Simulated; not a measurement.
# GaN (F-43m): Mg_i (void), q = 0

Wanted: the geometry of Mg_i (void) at charge 0 in GaN (F-43m), and the states that it brings. We take a cell of 54 host atoms with 1 Mg put in.

Method: plane-wave PAW DFT, r2SCAN; relaxation and single points of a defect supercell.

**1. The structure**

The cell holds 55 atoms: 27 Ga, 27 N and 1 Mg. Its edges and angles: a = 9.542 Å, b = 9.542 Å, c = 9.542 Å, α = 60.0°, β = 60.0°, γ = 60.0°. It derives from GaN (space group F-43m). Nearest the centre at fractional (0.250, 0.250, 0.917): Mg55 at 0.00 Å, Ga25 at 1.95 Å, Ga7 at 1.95 Å, Ga19 at 1.95 Å, Ga29 at 1.95 Å, N20 at 2.25 Å, N8 at 2.25 Å, N2 at 2.25 Å.

Coordinates:

```xyz
55
Lattice="0.0000 6.7473 6.7473 6.7473 0.0000 6.7473 6.7473 6.7473 0.0000" Properties=species:S:1:pos:R:3 pbc="T T T"
Ga    0.0000    0.0000    0.0000
N     1.1245    1.1245    1.1245
Ga    2.2491    2.2491    0.0000
N     3.3736    3.3736    1.1245
Ga    4.4982    4.4982    0.0000
N     5.6227    5.6227    1.1245
Ga    2.2491    0.0000    2.2491
N     3.3736    1.1245    3.3736
Ga    4.4982    2.2491    2.2491
N     5.6227    3.3736    3.3736
Ga    6.7473    4.4982    2.2491
N     7.8718    5.6227    3.3736
Ga    4.4982    0.0000    4.4982
N     5.6227    1.1245    5.6227
Ga    6.7473    2.2491    4.4982
N     7.8718    3.3736    5.6227
Ga    8.9964    4.4982    4.4982
N    10.1209    5.6227    5.6227
Ga    0.0000    2.2491    2.2491
N     1.1245    3.3736    3.3736
Ga    2.2491    4.4982    2.2491
N     3.3736    5.6227    3.3736
Ga    4.4982    6.7473    2.2491
N     5.6227    7.8718    3.3736
Ga    2.2491    2.2491    4.4982
N     3.3736    3.3736    5.6227
Ga    4.4982    4.4982    4.4982
N     5.6227    5.6227    5.6227
Ga    6.7473    6.7473    4.4982
N     7.8718    7.8718    5.6227
Ga    4.4982    2.2491    6.7473
N     5.6227    3.3736    7.8718
Ga    6.7473    4.4982    6.7473
N     7.8718    5.6227    7.8718
Ga    8.9964    6.7473    6.7473
N    10.1209    7.8718    7.8718
Ga    0.0000    4.4982    4.4982
N     1.1245    5.6227    5.6227
Ga    2.2491    6.7473    4.4982
N     3.3736    7.8718    5.6227
Ga    4.4982    8.9964    4.4982
N     5.6227   10.1209    5.6227
Ga    2.2491    4.4982    6.7473
N     3.3736    5.6227    7.8718
Ga    4.4982    6.7473    6.7473
N     5.6227    7.8718    7.8718
Ga    6.7473    8.9964    6.7473
N     7.8718   10.1209    7.8718
Ga    4.4982    4.4982    8.9964
N     5.6227    5.6227   10.1209
Ga    6.7473    6.7473    8.9964
N     7.8718    7.8718   10.1209
Ga    8.9964    8.9964    8.9964
N    10.1209   10.1209   10.1209
Mg    7.8718    7.8718    3.3736
```

Known beforehand: the electronic dielectric constant, 6.00, and the static one, 10.56, computed on the host (DFPT, PBEsol, on the r2SCAN cell), and a cell off the functional's own equilibrium shifts the ionic part.

The cell's shortest repeat is 9.5 Å.

The total moment is held at 2 μB.

**2. Relaxation, r2SCAN**

Random displacements of about 0.05 Å break the site symmetry at the start, so that the relaxation can reach a distorted minimum if there is one. Forces are taken on a 2×2×2 shifted mesh. The moment is locked at 2 μB to get this spin state; other moments, where tried, are runs of their own.

The input, q0_M2.relax/input.yaml:

```yaml
crystal:
  lattice:
    - [0.0, 2.24909694, 2.24909694]
    - [2.24909694, 0.0, 2.24909694]
    - [2.24909694, 2.24909694, 0.0]
  atoms:
    - { symbol: Ga, position: [0.0, 0.0, 0.0] }
    - { symbol: "N", position: [0.25, 0.25, 0.25] }
  supercell: [3, 3, 3]
  defects: [{ interstitial: { symbol: Mg, position: [0.25, 0.25, 0.916667] } }]
basis:
  ecutwfc: 500
  xc_grid: 2
hamiltonian:
  xc: r2scan
  pseudopotentials: { kind: paw, paw: { folder: soft_1 } }
kpoints:
  mp_grid: { grid: [2, 2, 2], shift: [0.5, 0.5, 0.5] }
magnetization:
  spin_polarized: true
  initial_magnetization: 2
  spin_locking: { lock_magnetization: hard }
scf:
  occupations: { method: fixed }
  max_iter: 100
output:
  forces: true
  charged_corrections: { epsilon: 6.0, static_epsilon: 10.56 }
relax:
  f_tol: 0.02
  max_steps: 80
  random_displacement: { amplitude: 0.05, seed: 6541 }
checkpoint:
  write: "../q0_M2.relax.run"
  compress: false
  write_wavefunctions: true
  write_every: 100000
```

Launch:

```console
$ dft run input.yaml --threads 4 --pin off --max-ram 15073MiB --backend cpu --events-out ev --progress --plain --runs-dir out
```

Numbers of over 12 decimals in the logs are rounded to 6 here.

The program printed:

```text
[... repeated set-up lines and file paths are left out, and long positions are rounded to six places ...]
Warning: This run holds its total moment fixed (magnetization.spin_locking.lock_magnetization: hard) and mixes its density by anderson or broyden (scf.mixing.algorithm, typed or taken by auto). [...]
Engine: dft, x86_64-unknown-linux-gnu
Pseudopotentials: kind: paw
Pseudopotential: Ga, paw, valence charge 13, recommended cutoff 500 eV (meta_gga), soft_1/Ga.paw
Pseudopotential: N, paw, valence charge 5, recommended cutoff 500 eV (meta_gga), soft_1/N.paw
Pseudopotential: Mg, paw, valence charge 10, recommended cutoff 500 eV (meta_gga), soft_1/Mg.paw
Functional definition: r2SCAN
  parameter k0 = 0.174
  parameter k1 = 0.065
  parameter a1 = 4.9479
  exchange = r2scan_x(k0 = k0, k1 = k1, a1 = a1)
  correlation = r2scan_c
Crystal: 55 atoms, lattice volume = 614.353 Å³
Basis set: ecut = 500 eV, 15593 PW (Γ), exchange–correlation on 144×144×144 points (8 copies of the dense FFT grid, shifted against one another)
Bands: 304, of which v1, the nominal top of the filled ones, is band 248 counted from 1 (247 counted from 0)
Symmetry: 1 space group operations
k-points: 4 of 8 (time reversal used)
Non-local potential: Ga, projectors of the file, l = 0: 2, l = 1: 2, l = 2: 3, l = 3: 1
Non-local potential: N, projectors of the file, l = 0: 2, l = 1: 2, l = 2: 1
Non-local potential: Mg, projectors of the file, l = 0: 3, l = 1: 2, l = 2: 1
PAW form: soft (Blöchl's): semilocal exchange-correlation on the pseudo side does not see the compensation charge
PAW frozen core: Ga, regenerated for the run's functional (the file was generated under x = pbe(κ = 0.804, μ = 0.219515), c = pbe(β = 0.066725))
PAW frozen core: N, regenerated for the run's functional (the file was generated under x = pbe(κ = 0.804, μ = 0.219515), c = pbe(β = 0.066725))
PAW frozen core: Mg, regenerated for the run's functional (the file was generated under x = pbe(κ = 0.804, μ = 0.219515), c = pbe(β = 0.066725))
PAW one-centre angular grid: Ga, 590 points (default); XC on 160 Gauss nodes
PAW one-centre angular grid: N, 302 points (default); XC on 160 Gauss nodes
PAW one-centre angular grid: Mg, 302 points (default); XC on 224 Gauss nodes
Initial density: superposition of atomic densities (chi_scale 0.1, normalization cell, long waves kept (reshape's long-wave potential 0.23 eV rms))
Starting moments: Σ|m| = 2 μB on 55 of 55 sites
Initial wavefunctions: pseudopotential atomic-orbital guess
Functional: x = r2scan, c = r2scan; τ floored in thin density (d = 2e-4 eV/Å³)
SCF iter   1: F=—  HF=-114685.593840 eV  |F-HF|=—  |Δ(HF+E_count)|=         —  Δρ=5.86e-2 (↑5.47e-2 ↓5.86e-2)  dr2=6.69e1  dr2_τ=1.91e0  dr2_m=1.49e-1  M=2.000 μB ∫|m|=2.043 μB  β_m=1.20  ethr=3.10e-3  ⟨swp⟩=4.0  Hψ=6916  notcnv=0  defer=412
preconditioner: auto → Resta (q_TF=auto, 2.633 Å⁻¹)  ε∞=4.4  [insulator: Δε(μ)=0.317 eV  Ē_g=17.863 eV  n_scr=168 (ndim 8)  ℏωp=33.1 eV  f_vac=0.000  ε∞_Penn≈4.4]
spin=Collinear: Resta preconditioning applied to the charge; magnetization (m = ρ↑ − ρ↓) channel mixes plain (no charge-response kernel on spin).
SCF iter   2: F=—  HF=-114674.794453 eV  |F-HF|=—  |Δ(HF+E_count)|=    1.08e1  Δρ=3.65e-2 (↑3.65e-2 ↓3.57e-2)  dr2=2.48e1  dr2_τ=9.17e-2  dr2_m=3.51e-3  M=2.000 μB ∫|m|=2.136 μB  β_m=1.20  ethr=3.10e-3  ⟨swp⟩=2.0  Hψ=3960  notcnv=0  defer=411  κ⁻¹=1.0e0(r=1)
SCF iter   3: F=—  HF=-114672.725746 eV  |F-HF|=—  |Δ(HF+E_count)|=    2.07e0  Δρ=1.68e-2 (↑1.63e-2 ↓1.68e-2)  dr2=3.70e0  dr2_τ=2.35e-2  dr2_m=1.21e-2  M=2.000 μB ∫|m|=2.108 μB  β_m=1.20  ethr=3.10e-3  ⟨swp⟩=2.2  Hψ=3664  notcnv=0  defer=425  κ⁻¹=8.3e-2(r=2)
SCF iter   4: F=—  HF=-114672.784677 eV  |F-HF|=—  |Δ(HF+E_count)|=   5.89e-2  Δρ=9.69e-3 (↑9.69e-3 ↓9.23e-3)  dr2=1.19e0  dr2_τ=1.15e-2  dr2_m=1.60e-3  M=2.000 μB ∫|m|=2.060 μB  β_m=1.20  ethr=7.46e-4  ⟨swp⟩=2.0  Hψ=2709  notcnv=0  defer=416  κ⁻¹=1.1e-2(r=3)
SCF iter   5: F=—  HF=-114672.706876 eV  |F-HF|=—  |Δ(HF+E_count)|=   7.78e-2  Δρ=2.21e-3 (↑2.21e-3 ↓2.09e-3)  dr2=9.84e-2  dr2_τ=7.83e-4  dr2_m=4.13e-3  M=2.000 μB ∫|m|=2.061 μB  β_m=1.20  ethr=2.39e-4  ⟨swp⟩=2.5  Hψ=3364  notcnv=0  defer=430  κ⁻¹=1.2e-3(r=4)
SCF iter   6: F=—  HF=-114672.739726 eV  |F-HF|=—  |Δ(HF+E_count)|=   3.29e-2  Δρ=1.74e-3 (↑1.38e-3 ↓1.74e-3)  dr2=3.28e-2  dr2_τ=2.12e-4  dr2_m=5.77e-4  M=2.000 μB ∫|m|=2.067 μB  β_m=1.20  ethr=1.98e-5  ⟨swp⟩=3.1  Hψ=4029  notcnv=0  defer=432  κ⁻¹=6.2e-4(r=5)
SCF iter   7: F=—  HF=-114672.756274 eV  |F-HF|=—  |Δ(HF+E_count)|=   1.65e-2  Δρ=1.06e-3 (↑1.06e-3 ↓9.58e-4)  dr2=1.06e-2  dr2_τ=6.99e-5  dr2_m=1.19e-4  M=2.000 μB ∫|m|=2.069 μB  β_m=1.20  ethr=6.62e-6  ⟨swp⟩=2.5  Hψ=4002  notcnv=0  defer=432  κ⁻¹=1.3e-4(r=6)
SCF iter   8: F=—  HF=-114672.763107 eV  |F-HF|=—  |Δ(HF+E_count)|=   6.83e-3  Δρ=4.00e-4 (↑4.00e-4 ↓3.75e-4)  dr2=1.92e-3  dr2_τ=1.08e-5  dr2_m=1.79e-5  M=2.000 μB ∫|m|=2.067 μB  β_m=1.20  ethr=2.14e-6  ⟨swp⟩=2.0  Hψ=3840  notcnv=0  defer=432  κ⁻¹=2.2e-5(r=7)
SCF iter   9: F=—  HF=-114672.763321 eV  |F-HF|=—  |Δ(HF+E_count)|=   2.14e-4  Δρ=1.23e-4 (↑1.01e-4 ↓1.23e-4)  dr2=2.13e-4  dr2_τ=1.80e-6  dr2_m=5.60e-6  M=2.000 μB ∫|m|=2.067 μB  β_m=1.20  ethr=3.87e-7  ⟨swp⟩=2.0  Hψ=4400  notcnv=0  defer=432  κ⁻¹=5.6e-6(r=8)
SCF iter  10: F=—  HF=-114672.763400 eV  |F-HF|=—  |Δ(HF+E_count)|=   7.88e-5  Δρ=5.50e-5 (↑5.50e-5 ↓5.41e-5)  dr2=3.88e-5  dr2_τ=3.84e-7  dr2_m=1.70e-6  M=2.000 μB ∫|m|=2.067 μB  β_m=1.20  ethr=4.30e-8  ⟨swp⟩=2.0  Hψ=3634  notcnv=0  defer=432  κ⁻¹=2.7e-6(r=8)
SCF iter  11: F=—  HF=-114672.763474 eV  |F-HF|=—  |Δ(HF+E_count)|=   7.36e-5  Δρ=3.21e-5 (↑3.12e-5 ↓3.21e-5)  dr2=9.17e-6  dr2_τ=1.14e-7  dr2_m=1.69e-7  M=2.000 μB ∫|m|=2.067 μB  β_m=1.20  ethr=2.02e-9  ⟨swp⟩=4.0  Hψ=7703  notcnv=0  κ⁻¹=3.8e-6(r=8)
SCF iter  12: F=-114672.763510 eV  HF=-114672.763502 eV  |F-HF|=8.05e-6  |Δ(HF+E_count)|=   2.87e-5  Δρ=1.84e-5 (↑1.84e-5 ↓1.84e-5)  dr2=2.93e-6  dr2_τ=3.08e-8  dr2_m=2.98e-8  M=2.000 μB ∫|m|=2.067 μB  ethr=1.85e-9  ⟨swp⟩=3.0  Hψ=6432  notcnv=0
SCF 1 converged in 12 iterations: F = -114672.763510 eV  dr2 = 2.93e-6
  greatest PAW one-centre occupation: 1.000 electrons in one spin orbital (limit 2), on the Mg atom at site 54 (counted from 0), in its partial waves of l = 0
relax step   1: F+E_penalty+E_count = -114672.76351029 eV  Δ(F+E_penalty+E_count) = +0.000e0 eV  max|allowed force component| = 7.326e0 eV/Å  Δτ_max = 0.0000 Å  (12 SCF iters, dr2 threshold 1.00e-5 eV, accepted)
[... the SCF cycles and remarks between the steps are left out from here to the last step ...]
[...]
relax step  11: F+E_penalty+E_count = -114680.20016517 eV  Δ(F+E_penalty+E_count) = -2.337e-2 eV  max|allowed force component| = 5.316e-1 eV/Å  Δτ_max = 0.0993 Å  (7 SCF iters, dr2 threshold 1.00e-4 eV, accepted)
relax step  12: F+E_penalty+E_count = -114680.23813151 eV  Δ(F+E_penalty+E_count) = -3.797e-2 eV  max|allowed force component| = 5.116e-1 eV/Å  Δτ_max = 0.0732 Å  (7 SCF iters, dr2 threshold 1.00e-4 eV, accepted)
relax step  13: F+E_penalty+E_count = -114680.32353441 eV  Δ(F+E_penalty+E_count) = -8.540e-2 eV  max|allowed force component| = 4.216e-1 eV/Å  Δτ_max = 0.1953 Å  (8 SCF iters, dr2 threshold 1.00e-4 eV, accepted)
relax step  14: F+E_penalty+E_count = -114680.39685352 eV  Δ(F+E_penalty+E_count) = -7.332e-2 eV  max|allowed force component| = 6.079e-1 eV/Å  Δτ_max = 0.2000 Å  (8 SCF iters, dr2 threshold 1.00e-4 eV, accepted)
relax step  15: F+E_penalty+E_count = -114680.39284825 eV  Δ(F+E_penalty+E_count) = +4.005e-3 eV  max|allowed force component| = 4.461e-1 eV/Å  Δτ_max = 0.1594 Å  (8 SCF iters, dr2 threshold 1.00e-4 eV, rejected (line search))
relax step  16: F+E_penalty+E_count = -114680.42673657 eV  Δ(F+E_penalty+E_count) = -2.988e-2 eV  max|allowed force component| = 4.199e-1 eV/Å  Δτ_max = 0.0475 Å  (12 SCF iters, accepted)
relax step  17: F+E_penalty+E_count = -114680.43327948 eV  Δ(F+E_penalty+E_count) = -6.543e-3 eV  max|allowed force component| = 2.302e-1 eV/Å  Δτ_max = 0.0234 Å  (6 SCF iters, dr2 threshold 8.41e-5 eV, accepted)
relax step  18: F+E_penalty+E_count = -114680.44590835 eV  Δ(F+E_penalty+E_count) = -1.263e-2 eV  max|allowed force component| = 9.217e-2 eV/Å  Δτ_max = 0.0278 Å  (7 SCF iters, dr2 threshold 1.59e-5 eV, accepted)
relax step  19: F+E_penalty+E_count = -114680.44687844 eV  Δ(F+E_penalty+E_count) = -9.701e-4 eV  max|allowed force component| = 1.083e-2 eV/Å  Δτ_max = 0.0087 Å  (7 SCF iters, dr2 threshold 1.36e-6 eV, accepted)
iter 1 solved again at ethr=2.08e-11 eV; its pass at ethr=3.10e-3 eV (dr2=1.03e-7 eV) is discarded
SCF iter   1: F=—  HF=-114680.446878 eV  |F-HF|=—  |Δ(HF+E_count)|=         —  Δρ=2.41e-6 (↑2.41e-6 ↓2.40e-6)  dr2=1.03e-7  dr2_τ=8.54e-10  dr2_m=3.38e-9  M=2.000 μB ∫|m|=2.122 μB  β_m=1.20  ethr=2.08e-11  ⟨swp⟩=1.0  Hψ=6160  notcnv=0  defer=409
SCF iter   2: F=-114680.446878 eV  HF=-114680.446878 eV  |F-HF|=6.20e-8  |Δ(HF+E_count)|=   5.87e-8  Δρ=1.70e-6 (↑1.64e-6 ↓1.70e-6)  dr2=5.74e-8  dr2_τ=3.85e-10  dr2_m=1.60e-10  M=2.000 μB ∫|m|=2.122 μB  ethr=2.02e-11  ⟨swp⟩=2.0  Hψ=6279  notcnv=0
SCF 20 converged in 2 iterations: F = -114680.446878 eV  dr2 = 5.74e-8
relax step  20: F+E_penalty+E_count = -114680.44687846 eV  Δ(F+E_penalty+E_count) = -2.046e-8 eV  max|allowed force component| = 1.087e-2 eV/Å  Δτ_max = 0.0000 Å  (2 SCF iters, accepted)
NSCF: frozen V_eff on 4 k-points
the band table was solved once a step of the walk had ended and its energy, with any forces and stress, was formed, with the checks that follow a solve (9316 applications of the Hamiltonian). They found nothing against the state; [...]
iter 1 solved again at ethr=1.16e-11 eV; its pass at ethr=3.10e-3 eV (dr2=5.73e-8 eV) is discarded
SCF iter   1: F=—  HF=-114680.446878 eV  |F-HF|=—  |Δ(HF+E_count)|=         —  Δρ=1.70e-6 (↑1.64e-6 ↓1.70e-6)  dr2=5.73e-8  dr2_τ=3.85e-10  dr2_m=1.61e-10  M=2.000 μB ∫|m|=2.122 μB  β_m=1.20  ethr=1.16e-11  ⟨swp⟩=1.0  Hψ=6760  notcnv=0
SCF iter   2: F=-114680.446878 eV  HF=-114680.446878 eV  |F-HF|=3.91e-8  |Δ(HF+E_count)|=   3.13e-8  Δρ=1.27e-6 (↑1.27e-6 ↓1.27e-6)  dr2=3.48e-8  dr2_τ=2.21e-10  dr2_m=8.76e-12  M=2.000 μB ∫|m|=2.122 μB  ethr=1.16e-11  ⟨swp⟩=2.5  Hψ=4508  notcnv=0
SCF 21 converged in 2 iterations: F = -114680.446878 eV  dr2 = 3.48e-8
NSCF: frozen V_eff on 4 k-points
the band table was solved once a step of the walk had ended and its energy, with any forces and stress, was formed, with the checks that follow a solve (7185 applications of the Hamiltonian). They found nothing against the state; [...]
SCF converged after 2 iterations
Stability not checked: this state was not tested for a lower state beside it, because the mixer in use, unlike msr1, does not test its closes by its own steps (another_mixer; see scf.mixing.algorithm and scf.lower_state_search)
Magnetization: 2.0000 μB (249.0000 up, 247.0000 down)
Absolute magnetization: 2.0946 μB (∫|ρ↑−ρ↓|, with the PAW one-centre terms)
Spin contamination: 0.0039 ħ² per cell (⟨S²⟩ above its minimum at these occupations)
Per-site moments (μB) at R_I (Å): [(0.00297498, 0.800443), (0.029484, 0.809020), (0.00420797, 0.796695), [... 52 left out ...]
Free energy (F): -114680.446878 eV
Harris-Foulkes:  -114680.446878 eV  (|F-HF|=3.91e-8)
Internal energy: -114680.446878 eV  (E = F + TS)
E sigma→0 (E₀):  -114680.446878 eV
Fermi energy:    12.952905 (↑ 13.519007, ↓ 9.719703) eV
--- Per-component energies (eV) ---
  E_band       = -602.120594
  E_kinetic    = 6590.697135
  E_local      = -39414.121122  (includes V_loc(G=0)·N_el)
  E_nonlocal   = -1239.830623
  E_hartree    = 24664.354416
  E_xc         = -3166.006513
  E_vxc        = -3835.742899  (∫ρ·V_xc dr)
  E_paw        = -58110.074212  (= ΣΔE_a)
  E_vpaw       = -12241.686158  (= ΣTr[D̂ρ^β])
  E_aug_tail   = 0.000599  (compensation charges beyond the density's cutoff)
  E_vtau       = 209.853091  (kinetic-family band-sum trace: ∫τ·v_τ [+ j·A + Jᵃ·Aᵃ] dr)
  E_ewald      = -43987.009336
  E_core_change = -18.457222  (= ΣΔE_core)
  E_smearing   = -0.000000  (= −TS)
  E_closure    = -0.000000  (closes the sum)
  Σ components = -114680.446878   (vs F -114680.446878, Δ=0.00e0)
--- Forces (eV/Å), atoms counted from 1 ---
  atom   1  Ga    -0.00113236    -0.00131898    -0.00336076
  atom   2  N      0.00357157     0.00573540     0.00716274
  [... 4 atoms left out ...]
  atom   7  Ga     0.00058730     0.00164339     0.00229050
  atom   8  N      0.00097904     0.00512340    -0.00267865
  [... 3 atoms left out ...]
  atom  12  N      0.00421672    -0.00240567    -0.00668464
  [... 6 atoms left out ...]
  atom  19  Ga     0.00265793    -0.00005198     0.00245172
  atom  20  N      0.00402435     0.00264563    -0.00523563
  [... 4 atoms left out ...]
  atom  25  Ga    -0.00719444    -0.00840026    -0.01091093
  [... 3 atoms left out ...]
  atom  29  Ga    -0.00555122    -0.00707721     0.00149560
  atom  30  N      0.00586487     0.00500168     0.00465337
  [... 24 atoms left out ...]
  atom  55  Mg    -0.00817576    -0.01055778     0.00047903
  max |Σ_I F_I| component: 1.78e-3 eV/Å
--- Band table (eV; the first three rows and the last of 8) ---
  k-point 0 ↑: bands = ["-67.5537", "-32.7510", "-32.6450", "-32.6432", [... 296 left out ...] "19.3762", "19.7042", "20.1351", "20.2608"]
  k-point 1 ↑: bands = ["-67.5537", "-32.7510", "-32.6450", "-32.6432", [... 296 left out ...] "19.2762", "19.4346", "19.6568", "19.8723"]
  [... further k-points left out ...]
--- Relaxed structure (20 steps of the walk, 17 accepted, 0 SCFs on fresh bases) ---
  F+E_penalty+E_count = -114680.44687846 eV   max|allowed force component| = 1.087e-2 eV/Å
  atoms:
    - { symbol: Ga, position: [-0.002398, -0.002273, 0.001052] }
    - { symbol: N, position: [0.083701, 0.083848, 0.082905] }
    [... 4 atoms left out ...]
    - { symbol: Ga, position: [-0.022488, 0.334343, 0.005509] }
    - { symbol: N, position: [0.081347, 0.413212, 0.079630] }
    [... 3 atoms left out ...]
    - { symbol: N, position: [0.092439, 0.412433, 0.751369] }
    [... 6 atoms left out ...]
    - { symbol: Ga, position: [0.334206, -0.022374, 0.005521] }
    - { symbol: N, position: [0.413088, 0.081497, 0.079614] }
    [... 4 atoms left out ...]
    - { symbol: Ga, position: [0.307013, 0.307146, 0.112958] }
    [... 3 atoms left out ...]
    - { symbol: Ga, position: [0.347175, 0.347309, 0.621797] }
    - { symbol: N, position: [0.421400, 0.421539, 0.724566] }
    [... 24 atoms left out ...]
    - { symbol: Mg, position: [0.279259, 0.279331, 0.904577] }
```

It took 24 min on 4 threads of AMD EPYC 7R13 (Zen 3), shared host; peak memory 6.3 GiB.

The steps of the relaxation:

```csv
step,energy less that of the first step (eV),largest force component (eV/Å)
1,0.0000,7.3263
2,-6.0065,2.8143
3,-7.2790,0.4498
4,-7.3229,0.1274
5,-7.3135,0.2267
6,-7.3329,0.0599
7,-7.3459,0.3152
8,-7.2271,0.7476
9,-7.3781,0.2889
10,-7.4133,0.4162
11,-7.4367,0.5316
12,-7.4746,0.5116
13,-7.5600,0.4216
14,-7.6333,0.6079
15,-7.6293,0.4461
16,-7.6632,0.4199
17,-7.6698,0.2302
18,-7.6824,0.0922
19,-7.6834,0.0108
20,-7.6834,0.0109
```

Relaxation steps 5, 8, 15 were tried and not accepted.

The atoms that moved most (Å, from the sites as typed, ahead of the random displacement, the mean shift of all atoms taken out):

```csv
atom,dx,dy,dz,length
Ga25,0.581,0.581,-0.357,0.896
Mg55,0.112,0.113,0.392,0.423
Ga29,-0.213,-0.213,0.185,0.353
N28,-0.118,-0.118,0.134,0.214
N30,-0.143,-0.143,0.062,0.211
Ga19,-0.118,0.040,-0.148,0.193
Ga7,0.040,-0.118,-0.148,0.193
N26,0.065,0.065,0.132,0.161
```

The largest force component ends at 0.0109 eV/Å, within the tolerance of 0.02 eV/Å. The energy fell by 7.68 eV, counted from the randomly displaced start.

Neighbours of Mg55 at the end:

```csv
atom,distance (Å)
N30,1.952
N20,2.134
N8,2.134
Ga29,2.246
Ga25,2.285
N24,2.326
N12,2.327
Ga19,2.390
Ga7,2.391
```

(Part 1 of 2 ends here.)

[Logs are printed without paths, hosts, clocks, repeated set-up lines and the standing remarks that a program may print on its own settings, such as how far it seeks lower states.]

[Hosts, paths, dates, database ids (printed as entryN), source tags and the programs' standing remarks are cut or masked in the printed files.]

[A defect's name tells the site on which it was built; relaxed atoms can leave that site.]

[For some hosts the program warned that the k-mesh of the response run may be too coarse for force constants and the static dielectric constant; such warnings are not shown here.]
